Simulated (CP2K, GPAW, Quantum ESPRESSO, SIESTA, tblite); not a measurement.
## GPAW runs on amorphous carbon (160 atoms)

How do the settings of GPAW change the result for amorphous carbon (160 atoms)? A plane-wave run serves as the yardstick.

Calculated with GPAW 26.7.0; the method is named at each step.

**1. The starting structure**

The cell holds 160 atoms: 160 C. Cell: a = 9.922 Å, b = 9.922 Å, c = 9.922 Å, α = 90.0°, β = 90.0°, γ = 90.0°. 160 atoms (160 C) placed at random at 3.27 g/cm³, melted at 6000 K for 10 ps at fixed volume with the LCBOP (Los and Fasolino, Phys. Rev. B 68, 024107 (2003)). Quenched from 6000 K to 300 K at 500 K/ps and fixed volume, held 5 ps. Then every atom was moved at random, 0.02 Å r.m.s. a Cartesian component.

The yardstick, on the same geometry:

- method: Kohn-Sham DFT, PBE, SSSP efficiency 1.3.0 pseudopotentials, plane waves (Quantum ESPRESSO 7.5); sssp-pbe-1.3.0-efficiency, cutoffs 45/360 Ry, Γ point
- r.m.s. force component: 1.906 eV/Å
- longest force: 8.371 eV/Å
- pressure: 62.9 GPa
- time: 2.5 min on 4 MPI ranks of Arm Neoverse V1, shared host
- CPU time: 10 min

**2. PBE, LCAO dzp, h 0.2 Å**

Method: Kohn-Sham DFT, PBE, PAW, atomic orbitals (dzp).

The input, run.py:

```python
import numpy as np
from ase.io import read
from gpaw import GPAW, FermiDirac
from ase.parallel import parprint as print

atoms = read("structure.xyz")
atoms.calc = GPAW(
    mode="lcao",
    basis="dzp",
    h=0.2,
    xc="PBE",
    kpts={"size": (1, 1, 1), "gamma": True},
    occupations=FermiDirac(0.05),
    maxiter=200,
    symmetry={"point_group": False},
    txt="gpaw.txt",
)
energy = atoms.get_potential_energy(force_consistent=True)
forces = atoms.get_forces()
print(f"energy {energy:.6f} eV")
print("forces (eV/A)")
for i, (a, f) in enumerate(zip(atoms, forces)):
    print(f"{i:4d} {a.symbol:2s} {f[0]:10.5f} {f[1]:10.5f} {f[2]:10.5f}")
print(f"Fermi level {atoms.calc.get_fermi_level():.4f} eV")
for k in range(len(atoms.calc.get_ibz_k_points())):
    for s in range(atoms.calc.get_number_of_spins()):
        e = atoms.calc.get_eigenvalues(kpt=k, spin=s)
        n = np.searchsorted(e, atoms.calc.get_fermi_level())
        print(f"k {k} spin {s} levels about the Fermi level:", np.round(e[max(n - 6, 0):n], 4).tolist(), "|", np.round(e[n:n + 6], 4).tolist())
```

The input, structure.xyz:

```xyz
160
Lattice="9.92200 0.00000 0.00000 0.00000 9.92200 0.00000 0.00000 0.00000 9.92200" Properties=species:S:1:pos:R:3 pbc="T T T"
C 7.03450 2.55234 8.16977
C 8.11213 0.29538 6.65588
C 5.15924 8.80568 1.36199
C 4.18401 9.09232 7.17212
C 1.55577 0.56932 7.21389
C 7.75186 5.55999 4.75254
C 4.18927 5.29765 6.89768
C 2.58925 4.45934 8.35432
C 2.93106 2.76496 6.85670
C 1.30851 8.05418 0.24984
C 5.53866 0.72460 0.00278
C 4.32579 7.52792 4.18569
C 2.79919 9.71771 2.38436
C 8.34857 3.62927 2.81745
C 6.00519 3.90500 3.45802
C 1.33084 1.39741 4.65798
C 4.19909 6.65756 7.43773
C 8.70775 7.82657 9.14412
C 1.14103 0.14694 9.35287
C 4.98323 0.33288 5.14347
C 4.37848 5.49103 3.03484
C 6.27309 1.38005 7.80296
C 8.12830 5.91867 2.39011
C 7.00831 3.39065 2.69353
C 8.66131 6.72344 4.91953
C 2.99287 2.07429 3.14101
C 6.63206 6.03525 9.15195
C 5.46692 7.50629 1.65291
C 4.30724 2.29674 2.82995
C 6.47321 2.54410 1.75510
C 9.41806 1.82674 9.86733
C 1.40238 3.15530 0.34201
C 6.40316 5.92631 4.36697
C 7.80504 0.01439 9.78389
C 0.64344 8.85142 5.78512
C 1.91921 3.43142 7.64560
C 7.94087 5.39171 7.45341
C 7.77190 4.33720 5.50393
C 7.61404 8.79248 4.73885
C 3.84904 1.98103 7.63756
C 7.34575 2.07816 0.83285
C 2.49211 4.27142 3.49622
C 8.40463 2.47941 7.73757
C 2.61693 6.08219 0.32733
C 1.89163 9.48087 6.23866
C 8.82572 4.92558 3.03504
C 0.33179 5.14138 3.15837
C 6.95314 7.74829 7.13154
C 2.17738 6.26257 1.62512
C 4.74748 0.24894 6.52530
C 2.98027 9.19055 5.35679
C 3.41019 1.88429 0.01875
C 5.84545 2.82033 5.83513
C 0.57200 4.56581 5.40213
C 4.65223 2.93691 5.14843
C 1.96515 1.92993 2.34100
[... 100 atom lines left out ...]
C 2.84484 2.97600 0.62429
C 4.63605 1.64497 0.55395
C 0.63124 2.45292 9.38443
C 9.71900 8.32853 6.68634
```

On the command line:

```console
> OMP_NUM_THREADS=1 mpirun -np 4 gpaw python run.py > output.txt
```

Log:

```text
energy -1247.029806 eV
forces (eV/A)
   0 C    -0.82374    0.82208   -1.04909
   1 C     0.19599    1.53699    0.22783
   2 C     0.23824    0.75713   -0.11158
   3 C    -0.09039   -1.03258   -1.11919
   4 C    -2.07379   -0.39587   -4.94177
   5 C     2.13338   -0.22269   -1.20722
   6 C     0.92406   -0.69137   -2.72798
   7 C    -0.25103   -1.82183    0.81676
   8 C     1.44474   -3.16107   -0.07513
   9 C     2.91754    1.60130    0.74248
  10 C    -0.02126    0.33942   -0.00553
  11 C     0.66557    2.83424    3.17443
  12 C    -1.01247    0.09779   -0.84468
  13 C     2.09002    0.02286   -1.25407
  14 C     0.91785   -1.12111   -0.36908
  15 C     7.14633    3.97070    2.94607
  16 C    -0.95254   -0.98704    0.45510
  17 C    -0.92651    1.35680    0.10215
  18 C     0.80544    0.09751    4.27396
  19 C    -1.09380   -1.15185    0.35332
  20 C     1.88131    1.52702    2.18219
  21 C     1.85815    0.54768    2.15563
  22 C    -0.50559    0.16904    0.26871
  23 C     0.21566   -0.56976   -0.43147
[...]
152 C    -1.76953   -0.72791    1.41546
 153 C     2.98826    1.97368    0.09790
 154 C     2.89105   -0.37334   -3.32476
 155 C    -0.61677    0.46561    3.84471
 156 C    -5.57247   -0.49945   -0.67800
 157 C     0.86655   -2.30585   -1.93887
 158 C    -0.04675   -2.37342    1.91391
 159 C    -4.06089   -3.57023    0.52877
Fermi level 11.1664 eV
k 0 spin 0 levels about the Fermi level: [10.8204, 10.9603, 11.0138, 11.0369, 11.0626, 11.1602] | [11.2036, 11.2117, 11.2909, 11.3549, 11.4777, 11.5159]
```

gpaw.txt:

```text
Input parameters:
  mode=LCAO(),
  basis={'default': 'dzp'},
  h=0.2,
  kpts=MonkhorstPack(size=(1, 1, 1), gamma=True),
  maxiter=200,
  occupations=Occupations(name='fermi-dirac', width=0.05, fixmagmom=False),
  symmetry=Symmetry(point_group=False),
  xc=XC(name='PBE')
Unit cell  # Å
| periodic |        x |        y |        z |  lengths |    angles |
|----------|----------|----------|----------|----------|-----------|
|      yes | 9.922000 | 0.000000 | 0.000000 | 9.922000 | 90.000000 |
|      yes | 0.000000 | 9.922000 | 0.000000 | 9.922000 | 90.000000 |
|      yes | 0.000000 | 0.000000 | 9.922000 | 9.922000 | 90.000000 |
Number of symmetries: 1
Symmetry operations  # r_c * U_cc + t_c -> r_c
|   | kind |            matrix            |
|---|------|------------------------------|
| 0 |  E   |  1, 0, 0,  0, 1, 0,  0, 0, 1 |
BZ-sampling:
  Number of BZ points: 1
  Number of IBZ points: 1
  Monkhorst-Pack size: [1, 1, 1]
  Monkhorst-Pack shift: [0, 0, 0]
[... lines left out ...]
      Number of RI-basis functions 0
Reference energy: -164420.498476  # eV
eigensolver:
density mixing:
  MSR1-Mixer
occupation numbers:
  Fermi-Dirac:
    width: 0.0500  # eV
FastPoissonSolver using
    Stencil: 6*3+1=19 point O(h^6) finite-difference Laplacian
xc functional:
  name: PBE with 2 nearest neighbor stencil
interpolation: tri-quintic # 5. degree polynomial
convergence criteria:
- Maximum [total energy] change in last 3 cyles: 0.0005 eV / valence electron
- Maximum integral of absolute [dens]ity change: 0.0001 electrons / valence electron
- Maximum integral of absolute [eigenst]ate change: 4e-08 eV^2 / valence electron
maximum number of iterations: 200
SCF iterations
|iter     |      energy | eigst |  dens |
|---------|-------------|-------|-------|
|iter:   1|-1281.630015 |      c|       |
|iter:   2|-1276.042349 |      c| -0.88 |
|iter:   3|-1377.109704 |      c| -0.91 |
|iter:   4|-1424.426403 |      c| -0.91 |
[...]
|iter:  10|-1247.014437 |      c| -1.95 |
|iter:  11|-1247.164182 |      c| -2.21 |
|iter:  12|-1246.915677c|      c| -2.20 |
|iter:  13|-1246.877881c|      c| -2.55 |
|iter:  14|-1246.871313c|      c| -2.94 |
[...]
|iter:  18|-1246.870015c|      c| -3.81 |
|iter:  19|-1246.869433c|      c| -3.78 |
|iter:  20|-1246.869605c|      c| -4.05c|
Converged in 20 steps
Energy contributions relative to reference atoms: (reference = -164420.498476)
Energy contributions:
  Kinetic:        2178.485103
  Coulomb:       -1843.234328
  Zero:             23.690601
  External:          0.000000
  Xc:            -1605.650780
  Entropy:          -0.320401
  Spinorbit:         0.000000
  ----------------------------
  Free energy:   -1247.029806
  Extrapolated:  -1246.869605
dipole moment: (-0.857033, -43.717359, -76.089561)  # |e|*Ang
Fermi level: 11.166
Eigenvalues  # (at kpt = [0.000, 0.000, 0.000])
| band index |      eig [eV] | occ [0-2] |
|------------|---------------|-----------|
|          0 |       -10.979 |     2.000 |
|        ... |               |           |
|        312 |        10.741 |     2.000 |
|        313 |        10.764 |     1.999 |
[...]
|        327 |        11.629 |     0.000 |
|        ... |               |           |
|        387 |        16.607 |     0.000 |
Gap: 0.043 eV
Transition (v -> c):
  (s=0, k=0, n=319, [0.00, 0.00, 0.00]) -> (s=0, k=0, n=320, [0.00, 0.00, 0.00])
No difference between direct/indirect transitions
```

Banners, paths, timers and routine set-up lines are dropped from the logs unmarked, and long logs keep their key lines alone; longer cuts are marked.

Numbers from this run, and their distance from the reference:

```yaml
r_m_s_force_component: 1.998 eV/Å
r_m_s_difference_of_force_components: 160.8 meV/Å
longest_difference_of_force_vectors: 590.7 meV/Å
force_difference_over_r_m_s_force: 8.434 %
slope_of_forces_against_the_reference_s: 1.046
correlation_of_force_components: 0.9977
```

A closer look about C16, which bears the longest force: 12 atoms, nearest first, numbered in the order of the input, with positions taken from that point.

```csv
atom,x,y,z,distance (Å),bonds,Fx,Fy,Fz (eV/Å)
C16,0.00,0.00,0.00,0.00,3,7.15,3.97,2.95
C126,-0.57,-0.97,-0.72,1.34,3,1.57,-3.21,-1.04
C62,-0.72,0.72,0.97,1.41,3,-0.32,-2.15,0.82
C97,1.34,0.58,-0.14,1.46,3,-3.55,-2.62,-0.66
C72,-1.78,-0.59,-1.19,2.22,3,-2.37,0.65,-5.73
C102,-0.93,0.01,2.15,2.35,3,2.71,-0.38,-0.67
C26,1.66,0.68,-1.52,2.35,3,3.31,1.75,4.49
C69,-1.35,1.86,0.56,2.37,3,-1.15,3.44,-1.08
C90,-0.56,-2.32,-0.26,2.40,3,0.79,-0.46,-1.49
C56,0.63,0.53,-2.32,2.46,3,-4.14,-0.27,-3.14
C45,0.56,-1.84,1.58,2.49,3,-2.03,2.23,-0.13
C63,1.88,1.53,0.78,2.55,4,0.65,1.75,0.99
```

Atoms are counted from 1 here, from 0 in the log.

Forces lie 8.4 % from the reference's.

**3. revPBE, LCAO dzp, h 0.2 Å**

Method: Kohn-Sham DFT, revPBE, PAW, atomic orbitals (dzp).

run.py, as its differences from that of step 2:

```diff
@@ -10,3 +10,3 @@
     h=0.2,
-    xc="PBE",
+    xc="revPBE",
     kpts={"size": (1, 1, 1), "gamma": True},
```

structure.xyz is that of step 2.

Log:

```text
energy -1181.748193 eV
forces (eV/A)
   0 C    -0.81748    0.83278   -1.01177
   1 C     0.20141    1.50752    0.22605
   2 C     0.22143    0.76650   -0.12618
   3 C    -0.09361   -1.02051   -1.11861
   4 C    -2.07692   -0.38295   -4.97442
   5 C     2.16440   -0.22915   -1.23548
   6 C     0.92479   -0.71442   -2.75384
   7 C    -0.26485   -1.81109    0.80304
   8 C     1.44070   -3.17360   -0.07765
   9 C     2.91948    1.62726    0.77654
  10 C    -0.03243    0.35121   -0.04671
  11 C     0.64459    2.84971    3.19894
[...]
155 C    -0.63129    0.50483    3.83855
 156 C    -5.59806   -0.50237   -0.67277
 157 C     0.85609   -2.31476   -1.95891
 158 C    -0.02708   -2.42905    1.91956
 159 C    -4.08095   -3.57316    0.53679
Fermi level 11.2642 eV
k 0 spin 0 levels about the Fermi level: [10.9185, 11.0564, 11.1113, 11.1338, 11.1591, 11.2581] | [11.301, 11.3103, 11.3899, 11.4542, 11.5771, 11.6163]
```

gpaw.txt:

```text
Input parameters:
  mode=LCAO(),
  basis={'default': 'dzp'},
  h=0.2,
  kpts=MonkhorstPack(size=(1, 1, 1), gamma=True),
  maxiter=200,
  occupations=Occupations(name='fermi-dirac', width=0.05, fixmagmom=False),
  symmetry=Symmetry(point_group=False),
  xc=XC(name='revPBE')
[... lines left out ...]
  Fermi-Dirac:
[... lines left out ...]
convergence criteria:
- Maximum [total energy] change in last 3 cyles: 0.0005 eV / valence electron
[... lines left out ...]
Converged in 20 steps
[... lines left out ...]
  Free energy:   -1181.748193
[... lines left out ...]
dipole moment: (-0.840667, -43.747816, -76.129694)  # |e|*Ang
Fermi level: 11.264
Eigenvalues  # (at kpt = [0.000, 0.000, 0.000])
| band index |      eig [eV] | occ [0-2] |
|------------|---------------|-----------|
|          0 |       -10.950 |     2.000 |
|        ... |               |           |
|        312 |        10.837 |     2.000 |
|        313 |        10.860 |     1.999 |
[...]
|        327 |        11.729 |     0.000 |
|        ... |               |           |
|        387 |        16.720 |     0.000 |
Gap: 0.043 eV
Transition (v -> c):
  (s=0, k=0, n=319, [0.00, 0.00, 0.00]) -> (s=0, k=0, n=320, [0.00, 0.00, 0.00])
No difference between direct/indirect transitions
```

Compared with the plane-wave run:

```yaml
r_m_s_force_component: 2.01 eV/Å
r_m_s_difference_of_force_components: 180.9 meV/Å
longest_difference_of_force_vectors: 670.7 meV/Å
force_difference_over_r_m_s_force: 9.492 %
slope_of_forces_against_the_reference_s: 1.051
correlation_of_force_components: 0.9971
```

Against the first run (8.4 %), the force difference from the reference is 9.5 %; the model has changed, so this is no error of the program alone.

**4. PBE, LCAO sz(dzp), h 0.2 Å**

Method: Kohn-Sham DFT, PBE, PAW, atomic orbitals (sz(dzp)).

run.py, as its differences from that of step 3:

```diff
@@ -3,3 +3,2 @@
 from gpaw import GPAW, FermiDirac
-from ase.parallel import parprint as print
 
@@ -8,5 +7,5 @@
     mode="lcao",
-    basis="dzp",
+    basis="sz(dzp)",
     h=0.2,
-    xc="revPBE",
+    xc="PBE",
     kpts={"size": (1, 1, 1), "gamma": True},
```

structure.xyz is that of step 3.

On the command line:

```console
> OMP_NUM_THREADS=1 python run.py > output.txt
```

Log:

```text
energy -1072.495019 eV
forces (eV/A)
   0 C    -0.83886    1.14626   -0.57591
   1 C     0.47489    1.06515    0.18938
   2 C    -0.25904    1.03758   -0.64225
   3 C     0.22707   -0.72411   -0.83336
   4 C    -2.28974   -0.33029   -5.73300
   5 C     3.44310   -0.59452   -1.87085
[...]
157 C     0.71126   -2.35370   -2.33668
 158 C     0.02618   -3.84480    1.74430
 159 C    -4.55148   -3.86438    1.02376
Fermi level 10.8745 eV
k 0 spin 0 levels about the Fermi level: [10.5322, 10.6494, 10.7243, 10.7513, 10.7923, 10.8662] | [10.8924, 10.9234, 11.0115, 11.0966, 11.1931, 11.2855]
```

gpaw.txt:

```text
Input parameters:
  mode=LCAO(),
  basis={'default': 'sz(dzp)'},
  h=0.2,
  kpts=MonkhorstPack(size=(1, 1, 1), gamma=True),
  maxiter=200,
  occupations=Occupations(name='fermi-dirac', width=0.05, fixmagmom=False),
[... lines left out ...]
  Fermi-Dirac:
[... lines left out ...]
convergence criteria:
- Maximum [total energy] change in last 3 cyles: 0.0005 eV / valence electron
[... lines left out ...]
Converged in 17 steps
[... lines left out ...]
  Free energy:   -1072.495019
[... lines left out ...]
Fermi level: 10.874
[... lines left out ...]
|        ... |               |           |
|        387 |        16.728 |     0.000 |
Gap: 0.026 eV
Transition (v -> c):
  (s=0, k=0, n=319, [0.00, 0.00, 0.00]) -> (s=0, k=0, n=320, [0.00, 0.00, 0.00])
No difference between direct/indirect transitions
```

Compared with the plane-wave run:

```
r.m.s. force component                  : 2.443 eV/Å
r.m.s. difference of force components   : 766.4 meV/Å
longest difference of force vectors     : 2578 meV/Å
force difference over r.m.s. force      : 40.21 %
slope of forces against the reference's : 1.241
correlation of force components         : 0.9679
```

This is a coarse setting, run to see what it loses.

Against the first run (8.4 %), the force difference from the reference is 40 %, with 640 basis functions against 2080: the smaller basis costs accuracy.

(Continued in part 2 of 2.)

[Also dropped from logs without a mark: logging warnings of Python, and SIESTA's first energy breakdown and zero terms.]

[Logs are printed without paths, hosts, clocks, repeated set-up lines and the standing remarks that a program may print on its own settings, such as how far it seeks lower states.]

[Hosts, paths, dates, database ids (printed as entryN), source tags and the programs' standing remarks are cut or masked in the printed files.]
